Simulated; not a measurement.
# Charge state −1 of P_Zn in ZnO (P6_3mc)

One charge state (−1) of a substitutional impurity in ZnO (P6_3mc), run in a cell of 72 host atoms with 1 Zn taken out and 1 P put in.

Method: plane-wave PAW DFT, r2SCAN; relaxation and single points of a defect supercell at fixed charge in a uniform background.

### Step 1. Set-up

The cell holds 72 atoms: 35 Zn, 36 O and 1 P. Cell: a = 9.705 Å, b = 9.705 Å, c = 10.424 Å, α = 90.0°, β = 90.0°, γ = 120.0°. It derives from ZnO (space group P6_3mc). Nearest the centre at fractional (0.444, 0.556, 0.500): P38 at 0.00 Å, O11 at 1.97 Å, O43 at 1.97 Å, O35 at 1.97 Å, O40 at 1.98 Å, Zn9 at 3.21 Å, Zn41 at 3.21 Å, Zn13 at 3.21 Å. The cell carries charge −1.

Screening for the image-charge correction: ε∞ = (5.30, 5.30, 5.34), ε0 = (10.07, 10.07, 10.93), from a response run on this crystal (DFPT, PBEsol) at that run's own cell.

The cell's shortest repeat is 9.7 Å.

Spin is on, and the cell's moment is fixed at 2 μB.

### Step 2. Geometry, r2SCAN

Each atom starts 0.05 Å or so off its site in a random direction: a symmetric start keeps its symmetry, and would miss off-centre moves and Jahn–Teller distortions. Forces are taken at one point at (¼, ¼, ¼). The cell holds 1 electron more than the neutral one, with a uniform background that keeps it neutral on the whole. The moment is locked at 2 μB to get this spin state; other moments, where tried, are runs of their own.

qm1_M2.relax/input.yaml

```yaml
crystal:
  lattice:
    - [9.70468648, 0.0, 0.0]
    - [-4.85234324, 8.40450503, 0.0]
    - [0.0, 0.0, 10.424417]
  atoms:
    - { symbol: Zn, position: [0.22222222, 0.11111111, 0.25020876] }
    - { symbol: Zn, position: [0.11111111, 0.22222222, 0.00020876] }
    - { symbol: O, position: [0.22222222, 0.11111111, 0.43994624] }
    - { symbol: O, position: [0.11111111, 0.22222222, 0.18994624] }
    - { symbol: Zn, position: [0.22222222, 0.11111111, 0.75020876] }
    - { symbol: Zn, position: [0.11111111, 0.22222222, 0.50020876] }
    - { symbol: O, position: [0.22222222, 0.11111111, 0.93994624] }
    - { symbol: O, position: [0.11111111, 0.22222222, 0.68994624] }
    - { symbol: Zn, position: [0.22222222, 0.44444444, 0.25020876] }
    - { symbol: Zn, position: [0.11111111, 0.55555556, 0.00020876] }
    - { symbol: O, position: [0.22222222, 0.44444444, 0.43994624] }
    - { symbol: O, position: [0.11111111, 0.55555556, 0.18994624] }
    - { symbol: Zn, position: [0.22222222, 0.44444444, 0.75020876] }
    - { symbol: Zn, position: [0.11111111, 0.55555556, 0.50020876] }
    - { symbol: O, position: [0.22222222, 0.44444444, 0.93994624] }
    - { symbol: O, position: [0.11111111, 0.55555556, 0.68994624] }
    - { symbol: Zn, position: [0.22222222, 0.77777778, 0.25020876] }
    - { symbol: Zn, position: [0.11111111, 0.88888889, 0.00020876] }
    - { symbol: O, position: [0.22222222, 0.77777778, 0.43994624] }
    - { symbol: O, position: [0.11111111, 0.88888889, 0.18994624] }
    - { symbol: Zn, position: [0.22222222, 0.77777778, 0.75020876] }
    - { symbol: Zn, position: [0.11111111, 0.88888889, 0.50020876] }
    - { symbol: O, position: [0.22222222, 0.77777778, 0.93994624] }
    - { symbol: O, position: [0.11111111, 0.88888889, 0.68994624] }
    - { symbol: Zn, position: [0.55555556, 0.11111111, 0.25020876] }
    - { symbol: Zn, position: [0.44444444, 0.22222222, 0.00020876] }
    - { symbol: O, position: [0.55555556, 0.11111111, 0.43994624] }
    - { symbol: O, position: [0.44444444, 0.22222222, 0.18994624] }
    - { symbol: Zn, position: [0.55555556, 0.11111111, 0.75020876] }
    - { symbol: Zn, position: [0.44444444, 0.22222222, 0.50020876] }
    - { symbol: O, position: [0.55555556, 0.11111111, 0.93994624] }
    - { symbol: O, position: [0.44444444, 0.22222222, 0.68994624] }
    - { symbol: Zn, position: [0.55555556, 0.44444444, 0.25020876] }
    - { symbol: Zn, position: [0.44444444, 0.55555556, 0.00020876] }
    - { symbol: O, position: [0.55555556, 0.44444444, 0.43994624] }
    - { symbol: O, position: [0.44444444, 0.55555556, 0.18994624] }
    - { symbol: Zn, position: [0.55555556, 0.44444444, 0.75020876] }
    - { symbol: P, position: [0.44444444, 0.55555556, 0.50020876] }
    - { symbol: O, position: [0.55555556, 0.44444444, 0.93994624] }
    - { symbol: O, position: [0.44444444, 0.55555556, 0.68994624] }
    - { symbol: Zn, position: [0.55555556, 0.77777778, 0.25020876] }
    - { symbol: Zn, position: [0.44444444, 0.88888889, 0.00020876] }
    - { symbol: O, position: [0.55555556, 0.77777778, 0.43994624] }
    - { symbol: O, position: [0.44444444, 0.88888889, 0.18994624] }
    - { symbol: Zn, position: [0.55555556, 0.77777778, 0.75020876] }
    - { symbol: Zn, position: [0.44444444, 0.88888889, 0.50020876] }
    - { symbol: O, position: [0.55555556, 0.77777778, 0.93994624] }
    - { symbol: O, position: [0.44444444, 0.88888889, 0.68994624] }
    - { symbol: Zn, position: [0.88888889, 0.11111111, 0.25020876] }
    - { symbol: Zn, position: [0.77777778, 0.22222222, 0.00020876] }
    - { symbol: O, position: [0.88888889, 0.11111111, 0.43994624] }
    - { symbol: O, position: [0.77777778, 0.22222222, 0.18994624] }
    - { symbol: Zn, position: [0.88888889, 0.11111111, 0.75020876] }
    - { symbol: Zn, position: [0.77777778, 0.22222222, 0.50020876] }
    - { symbol: O, position: [0.88888889, 0.11111111, 0.93994624] }
    - { symbol: O, position: [0.77777778, 0.22222222, 0.68994624] }
    - { symbol: Zn, position: [0.88888889, 0.44444444, 0.25020876] }
    - { symbol: Zn, position: [0.77777778, 0.55555556, 0.00020876] }
    - { symbol: O, position: [0.88888889, 0.44444444, 0.43994624] }
    - { symbol: O, position: [0.77777778, 0.55555556, 0.18994624] }
    - { symbol: Zn, position: [0.88888889, 0.44444444, 0.75020876] }
    - { symbol: Zn, position: [0.77777778, 0.55555556, 0.50020876] }
    - { symbol: O, position: [0.88888889, 0.44444444, 0.93994624] }
    - { symbol: O, position: [0.77777778, 0.55555556, 0.68994624] }
    - { symbol: Zn, position: [0.88888889, 0.77777778, 0.25020876] }
    - { symbol: Zn, position: [0.77777778, 0.88888889, 0.00020876] }
    - { symbol: O, position: [0.88888889, 0.77777778, 0.43994624] }
    - { symbol: O, position: [0.77777778, 0.88888889, 0.18994624] }
    - { symbol: Zn, position: [0.88888889, 0.77777778, 0.75020876] }
    - { symbol: Zn, position: [0.77777778, 0.88888889, 0.50020876] }
    - { symbol: O, position: [0.88888889, 0.77777778, 0.93994624] }
    - { symbol: O, position: [0.77777778, 0.88888889, 0.68994624] }
  host:
    repeats: [3, 3, 2]
    atoms:
      - { symbol: Zn, position: [0.66666667, 0.33333333, 0.50041752] }
      - { symbol: Zn, position: [0.33333333, 0.66666667, 0.00041752] }
      - { symbol: O, position: [0.66666667, 0.33333333, 0.87989248] }
      - { symbol: O, position: [0.33333333, 0.66666667, 0.37989248] }
total_charge: -1
basis:
  ecutwfc: 500
  xc_grid: 2
hamiltonian:
  xc: r2scan
  pseudopotentials: { kind: paw, paw: { folder: soft_1 } }
kpoints:
  mp_grid: { grid: [1, 1, 1], shift: [0.25, 0.25, 0.25] }
magnetization:
  spin_polarized: true
  initial_magnetization: 2
  spin_locking: { lock_magnetization: hard }
scf:
  occupations: { method: fixed }
  max_iter: 60
output:
  forces: true
  charged_corrections:
    epsilon: [5.3, 5.3, 5.34]
    static_epsilon: [10.07, 10.07, 10.93]
    defect_position: [0.444444, 0.555556, 0.500209]
relax:
  f_tol: 0.02
  max_steps: 80
  random_displacement: { amplitude: 0.05, seed: 4731 }
checkpoint:
  write: "../qm1_M2.relax.run"
  compress: false
  write_wavefunctions: true
  write_every: 100000
```

Launch:

```console
$ dft run input.yaml --threads 4 --pin off --max-ram 15073MiB --backend cpu --events-out ev --progress --plain --runs-dir out
```

Numbers of over 12 decimals in the logs are rounded to 6 here.

Output:

```text
[... repeated set-up lines and file paths are left out, and long positions are rounded to six places ...]
Warning: This run holds its total moment fixed (magnetization.spin_locking.lock_magnetization: hard) and mixes its density by anderson or broyden (scf.mixing.algorithm, typed or taken by auto). [...]
Engine: dft, aarch64-unknown-linux-gnu
Pseudopotentials: kind: paw
Pseudopotential: Zn, paw, valence charge 12, recommended cutoff 500 eV (meta_gga), soft_1/Zn.paw
Pseudopotential: O, paw, valence charge 6, recommended cutoff 500 eV (meta_gga), soft_1/O.paw
Pseudopotential: P, paw, valence charge 5, recommended cutoff 500 eV (meta_gga), soft_1/P.paw
Functional definition: r2SCAN
  parameter k0 = 0.174
  parameter k1 = 0.065
  parameter a1 = 4.9479
  exchange = r2scan_x(k0 = k0, k1 = k1, a1 = a1)
  correlation = r2scan_c
Crystal: 72 atoms, lattice volume = 850.248 Å³
Basis set: ecut = 500 eV, 21561 PW (Γ), exchange–correlation on 144×144×160 points (8 copies of the dense FFT grid, shifted against one another)
Bands: 394, of which v1, the nominal top of the filled ones, is band 321 counted from 1 (320 counted from 0)
Symmetry: 1 space group operations
k-points: 1
Non-local potential: Zn, projectors of the file, l = 0: 2, l = 1: 2, l = 2: 3, l = 3: 1
Non-local potential: O, projectors of the file, l = 0: 2, l = 1: 2, l = 2: 1
Non-local potential: P, projectors of the file, l = 0: 2, l = 1: 2, l = 2: 1
PAW form: soft (Blöchl's): semilocal exchange-correlation on the pseudo side does not see the compensation charge
PAW frozen core: Zn, regenerated for the run's functional (the file was generated under x = pbe(κ = 0.804, μ = 0.219515), c = pbe(β = 0.066725))
PAW frozen core: O, regenerated for the run's functional (the file was generated under x = pbe(κ = 0.804, μ = 0.219515), c = pbe(β = 0.066725))
PAW frozen core: P, regenerated for the run's functional (the file was generated under x = pbe(κ = 0.804, μ = 0.219515), c = pbe(β = 0.066725))
PAW one-centre angular grid: Zn, 590 points (default); XC on 160 Gauss nodes
PAW one-centre angular grid: O, 302 points (default); XC on 160 Gauss nodes
PAW one-centre angular grid: P, 302 points (default); XC on 160 Gauss nodes
Initial density: superposition of atomic densities (chi_scale 0.1, normalization cell, long waves kept (reshape's long-wave potential 0.39 eV rms))
Starting moments: Σ|m| = 2 μB on 72 of 72 sites
Initial wavefunctions: pseudopotential atomic-orbital guess
Functional: x = r2scan, c = r2scan; τ floored in thin density (d = 2e-4 eV/Å³)
SCF iter   1: F=—  HF=-137655.174431 eV  |F-HF|=—  |Δ(HF+E_count)|=         —  Δρ=6.26e-2 (↑5.71e-2 ↓6.26e-2)  dr2=8.76e1  dr2_τ=4.38e-1  dr2_m=8.88e-2  M=2.000 μB ∫|m|=2.003 μB  β_m=1.20  ethr=3.10e-3  ⟨swp⟩=5.0  Hψ=2886  notcnv=0  defer=136
preconditioner: auto → Resta (q_TF=auto, 2.603 Å⁻¹)  ε∞=5.7  [insulator: Δε(μ)=0.286 eV  Ē_g=14.900 eV  n_scr=242 (ndim 8)  ℏωp=32.3 eV  f_vac=0.000  ε∞_Penn≈5.7]
spin=Collinear: Resta preconditioning applied to the charge; magnetization (m = ρ↑ − ρ↓) channel mixes plain (no charge-response kernel on spin).
SCF iter   2: F=—  HF=-137639.011169 eV  |F-HF|=—  |Δ(HF+E_count)|=    1.62e1  Δρ=3.18e-2 (↑3.18e-2 ↓3.11e-2)  dr2=2.67e1  dr2_τ=9.85e-2  dr2_m=2.14e-2  M=2.000 μB ∫|m|=2.048 μB  β_m=1.20  ethr=3.10e-3  ⟨swp⟩=2.0  Hψ=1439  notcnv=0  defer=136  κ⁻¹=1.0e0(r=1)
SCF iter   3: F=—  HF=-137635.356473 eV  |F-HF|=—  |Δ(HF+E_count)|=    3.65e0  Δρ=9.58e-3 (↑9.34e-3 ↓9.58e-3)  dr2=3.21e0  dr2_τ=2.70e-2  dr2_m=2.82e-2  M=2.000 μB ∫|m|=2.085 μB  β_m=1.20  ethr=3.10e-3  ⟨swp⟩=2.5  Hψ=1341  notcnv=0  defer=140  κ⁻¹=4.2e-2(r=2)
SCF iter   4: F=—  HF=-137635.028102 eV  |F-HF|=—  |Δ(HF+E_count)|=   3.28e-1  Δρ=6.34e-3 (↑6.34e-3 ↓5.30e-3)  dr2=9.65e-1  dr2_τ=1.13e-2  dr2_m=1.82e-2  M=2.000 μB ∫|m|=2.086 μB  β_m=1.20  ethr=5.00e-4  ⟨swp⟩=3.0  Hψ=1475  notcnv=0  defer=142  κ⁻¹=2.1e-2(r=3)
SCF iter   5: F=—  HF=-137635.213699 eV  |F-HF|=—  |Δ(HF+E_count)|=   1.86e-1  Δρ=5.12e-3 (↑5.12e-3 ↓4.15e-3)  dr2=7.72e-1  dr2_τ=5.32e-3  dr2_m=1.05e-2  M=2.000 μB ∫|m|=2.073 μB  β_m=1.20  ethr=1.50e-4  ⟨swp⟩=3.0  Hψ=1274  notcnv=0  defer=142  κ⁻¹=1.1e-3(r=4)
SCF iter   6: F=—  HF=-137635.310885 eV  |F-HF|=—  |Δ(HF+E_count)|=   9.72e-2  Δρ=2.85e-3 (↑2.17e-3 ↓2.85e-3)  dr2=1.25e-1  dr2_τ=1.88e-3  dr2_m=1.58e-2  M=2.000 μB ∫|m|=2.128 μB  β_m=1.20  ethr=1.20e-4  ⟨swp⟩=4.0  Hψ=1987  notcnv=0  defer=142  κ⁻¹=6.4e-4(r=5)
SCF iter   7: F=—  HF=-137635.425173 eV  |F-HF|=—  |Δ(HF+E_count)|=   1.14e-1  Δρ=2.20e-3 (↑2.20e-3 ↓1.39e-3)  dr2=9.31e-2  dr2_τ=9.83e-4  dr2_m=1.00e-2  M=2.000 μB ∫|m|=2.115 μB  β_m=1.20  ethr=1.95e-5  ⟨swp⟩=3.5  Hψ=1694  notcnv=0  defer=142  κ⁻¹=6.2e-4(r=6)
SCF iter   8: F=—  HF=-137635.448125 eV  |F-HF|=—  |Δ(HF+E_count)|=   2.30e-2  Δρ=1.32e-3 (↑1.32e-3 ↓1.09e-3)  dr2=3.73e-2  dr2_τ=2.75e-4  dr2_m=1.10e-3  M=2.000 μB ∫|m|=2.088 μB  β_m=1.20  ethr=1.45e-5  ⟨swp⟩=4.0  Hψ=1879  notcnv=0  defer=142  κ⁻¹=1.6e-4(r=7)
SCF iter   9: F=—  HF=-137635.444697 eV  |F-HF|=—  |Δ(HF+E_count)|=   3.43e-3  Δρ=6.19e-4 (↑6.19e-4 ↓5.63e-4)  dr2=7.61e-3  dr2_τ=5.75e-5  dr2_m=5.48e-5  M=2.000 μB ∫|m|=2.079 μB  β_m=1.20  ethr=5.80e-6  ⟨swp⟩=3.0  Hψ=1410  notcnv=0  defer=142  κ⁻¹=4.6e-5(r=8)
[...]
relax step  15: F+E_penalty+E_count = -137638.04869204 eV  Δ(F+E_penalty+E_count) = -4.164e-4 eV  max|allowed force component| = 4.268e-3 eV/Å  Δτ_max = 0.0048 Å  (8 SCF iters, accepted)
NSCF: frozen V_eff on 1 k-points
the band table was solved once a step of the walk had ended and its energy, with any forces and stress, was formed, with the checks that follow a solve (3060 applications of the Hamiltonian). They found nothing against the state; [...]
iter 1 solved again at ethr=3.22e-12 eV; its pass at ethr=3.10e-3 eV (dr2=2.07e-8 eV) is discarded
SCF iter   1: F=—  HF=-137638.048692 eV  |F-HF|=—  |Δ(HF+E_count)|=         —  Δρ=1.10e-6 (↑1.10e-6 ↓1.08e-6)  dr2=2.05e-8  dr2_τ=2.91e-10  dr2_m=1.53e-10  M=2.000 μB ∫|m|=2.121 μB  β_m=1.20  ethr=3.22e-12  ⟨swp⟩=3.0  Hψ=2900  notcnv=0
SCF iter   2: F=-137638.048692 eV  HF=-137638.048692 eV  |F-HF|=1.66e-8  |Δ(HF+E_count)|=   1.82e-8  Δρ=8.04e-7 (↑7.92e-7 ↓8.04e-7)  dr2=1.20e-8  dr2_τ=1.49e-10  dr2_m=1.48e-11  M=2.000 μB ∫|m|=2.121 μB  ethr=3.20e-12  ⟨swp⟩=3.0  Hψ=2007  notcnv=0
SCF 16 converged in 2 iterations: F = -137638.048692 eV  dr2 = 1.20e-8
NSCF: frozen V_eff on 1 k-points
the band table was solved once a step of the walk had ended and its energy, with any forces and stress, was formed, with the checks that follow a solve (2222 applications of the Hamiltonian). They found nothing against the state; [...]
SCF converged after 2 iterations
Stability not checked: this state was not tested for a lower state beside it, because the mixer in use, unlike msr1, does not test its closes by its own steps (another_mixer; see scf.mixing.algorithm and scf.lower_state_search)
Magnetization: 2.0000 μB (322.0000 up, 320.0000 down)
Absolute magnetization: 2.1394 μB (∫|ρ↑−ρ↓|, with the PAW one-centre terms)
Spin contamination: 0.0097 ħ² per cell (⟨S²⟩ above its minimum at these occupations)
Per-site moments (μB) at R_I (Å): [(0.0021864, 0.805431), (0.00247957, 0.812187), (0.022233, 0.802375), [... 69 left out ...]
Free energy (F): -137638.048692 eV
Harris-Foulkes:  -137638.048692 eV  (|F-HF|=1.66e-8)
Internal energy: -137638.048692 eV  (E = F + TS)
E sigma→0 (E₀):  -137638.048692 eV
Fermi energy:    9.562585 (↑ 9.562585, ↓ 7.425111) eV
--- Per-component energies (eV) ---
  E_band       = 823.852114
  E_kinetic    = 11286.784225
  E_local      = -79026.970473  (includes V_loc(G=0)·N_el)
  E_nonlocal   = 31016.120281
  E_hartree    = 29887.773237
  E_xc         = -5055.717898
  E_vxc        = -5518.789710  (∫ρ·V_xc dr)
  E_paw        = -73653.835960  (= ΣΔE_a)
  E_vpaw       = -17033.835852  (= ΣTr[D̂ρ^β])
  E_aug_tail   = 0.011680  (compensation charges beyond the density's cutoff)
  E_vtau       = 324.987833  (kinetic-family band-sum trace: ∫τ·v_τ [+ j·A + Jᵃ·Aᵃ] dr)
  E_ewald      = -52084.581471
  E_core_change = -7.632313  (= ΣΔE_core)
  E_smearing   = -0.000000  (= −TS)
  E_closure    = -0.000000  (closes the sum)
  E_deformation_potential = -14.138640  (in the stress; not in F)
  Σ components = -137638.048692   (vs F -137638.048692, Δ=0.00e0)
--- Forces (eV/Å), atoms counted from 1 ---
  atom   1  Zn     0.00073443     0.00019014    -0.00045034
  atom   2  Zn     0.00085057    -0.00059287     0.00048703
  [... 6 atoms left out ...]
  atom   9  Zn     0.00112525     0.00078455    -0.00054319
  [... 1 atom left out ...]
  atom  11  O      0.00218730    -0.00070728     0.00183338
  [... 1 atom left out ...]
  atom  13  Zn    -0.00185377    -0.00174385     0.00174740
  [... 19 atoms left out ...]
  atom  33  Zn    -0.00047351     0.00140203     0.00110065
  [... 1 atom left out ...]
  atom  35  O     -0.00124380    -0.00143675     0.00143792
  [... 2 atoms left out ...]
  atom  38  P      0.00293078    -0.00070641     0.00033921
  [... 1 atom left out ...]
  atom  40  O      0.00284678     0.00202369    -0.00099558
  atom  41  Zn    -0.00007081     0.00124512    -0.00135051
  [... 1 atom left out ...]
  atom  43  O      0.00065027    -0.00249601     0.00340509
  [... 1 atom left out ...]
  atom  45  Zn    -0.00176400     0.00022397    -0.00004851
  [... 27 atoms left out ...]
  max |Σ_I F_I| component: 6.91e-4 eV/Å
--- Charged-cell corrections in eV (Makov–Payne, q = -1.000 e, ε = [10.070, 10.070, 10.930]) ---
  F (periodic)     = -137638.048692  (uncorrected; the corrections below are reported, never added to it)
  E_corr1          = +0.209311  (monopole, q²α_M/2ε̄L, of the cell on which ε is isotropic)
  F Makov-Payne    = -137637.839381  (F + E_corr1; no measured alignment; for a localised charge, not one spread in a band: unchecked)
  no potential alignment in this run, which stands beside a crystal: run the host's input off dft write-host-input, and read the two finished runs by dft place-levels (neither reads a slab, a wire or a sheet, whose cell leaves a vacuum)
--- Band table (eV) ---
  k-point 0 ↑: bands = ["-14.2050", "-13.2955", "-12.1295", "-12.0193", [... 386 left out ...] "17.6052", "17.6274", "17.7287", "17.7838"]
  k-point 0 ↓: bands = ["-14.0486", "-13.1667", "-12.1030", "-11.9915", [... 386 left out ...] "17.6638", "17.6802", "17.7802", "17.8414"]
--- Relaxed structure (15 steps of the walk, 15 accepted, 0 SCFs on fresh bases) ---
  F+E_penalty+E_count = -137638.04869204 eV   max|allowed force component| = 4.268e-3 eV/Å
  atoms:
    - { symbol: Zn, position: [0.225015, 0.114249, 0.249647] }
    - { symbol: Zn, position: [0.107456, 0.220962, 0.006435] }
    [... 6 atoms left out ...]
    - { symbol: Zn, position: [0.228118, 0.450577, 0.250672] }
    [... 1 atom left out ...]
    - { symbol: O, position: [0.246281, 0.460005, 0.461230] }
    [... 1 atom left out ...]
    - { symbol: Zn, position: [0.199737, 0.435292, 0.761798] }
    [... 19 atoms left out ...]
    - { symbol: Zn, position: [0.561994, 0.447253, 0.240896] }
    [... 1 atom left out ...]
    - { symbol: O, position: [0.610395, 0.406281, 0.405554] }
    [... 2 atoms left out ...]
    - { symbol: P, position: [0.420144, 0.499273, 0.524856] }
    [... 1 atom left out ...]
    - { symbol: O, position: [0.421295, 0.551265, 0.678570] }
    - { symbol: Zn, position: [0.556514, 0.781196, 0.255321] }
    [... 1 atom left out ...]
    - { symbol: O, position: [0.560236, 0.790426, 0.438794] }
    [... 1 atom left out ...]
    - { symbol: Zn, position: [0.554242, 0.782876, 0.748019] }
    [... 27 atoms left out ...]
```

It took 20 min on 4 threads of Arm Neoverse V1, shared host; peak memory 5 GiB; 80 min of CPU time.

The steps of the relaxation:

```csv
step,energy less that of the first step (eV),largest force component (eV/Å)
1,0.0000,1.9532
2,-0.9022,2.3536
3,-1.7710,1.2733
4,-2.0719,0.2918
5,-2.1252,0.1647
6,-2.1741,0.1664
7,-2.2000,0.2842
8,-2.2547,0.4890
9,-2.2967,1.1533
10,-2.5108,0.4227
11,-2.5827,0.2033
12,-2.5951,0.1134
13,-2.5979,0.1415
14,-2.6055,0.0258
15,-2.6059,0.0043
```

The atoms that moved most (Å, from the sites as typed, ahead of the random displacement, the mean shift of all atoms taken out):

```csv
atom,dx,dy,dz,length
O35,0.718,-0.324,-0.367,0.869
P38,0.038,-0.476,0.248,0.538
O11,0.159,0.128,0.213,0.295
O40,-0.203,-0.039,-0.127,0.243
Zn13,-0.173,-0.080,0.112,0.221
O59,0.198,0.012,0.030,0.201
Zn14,0.023,0.113,0.085,0.143
O60,0.055,0.068,-0.105,0.137
```

The largest force component ends at 0.0043 eV/Å, within the tolerance of 0.02 eV/Å. The energy fell by 2.61 eV, counted from the randomly displaced start.

Neighbours of P38 at the end:

```csv
atom,distance (Å)
O11,1.670
O40,1.678
O43,2.607
O35,2.727
Zn30,2.774
Zn37,2.884
Zn6,2.924
Zn13,3.120
```

(Part 1 of 2 ends here.)

[Logs are printed without paths, hosts, clocks, repeated set-up lines and the standing remarks that a program may print on its own settings, such as how far it seeks lower states.]

[Hosts, paths, dates, database ids (printed as entryN), source tags and the programs' standing remarks are cut or masked in the printed files.]

[A defect's name tells the site on which it was built; relaxed atoms can leave that site.]

[For some hosts the program warned that the k-mesh of the response run may be too coarse for force constants and the static dielectric constant; such warnings are not shown here.]
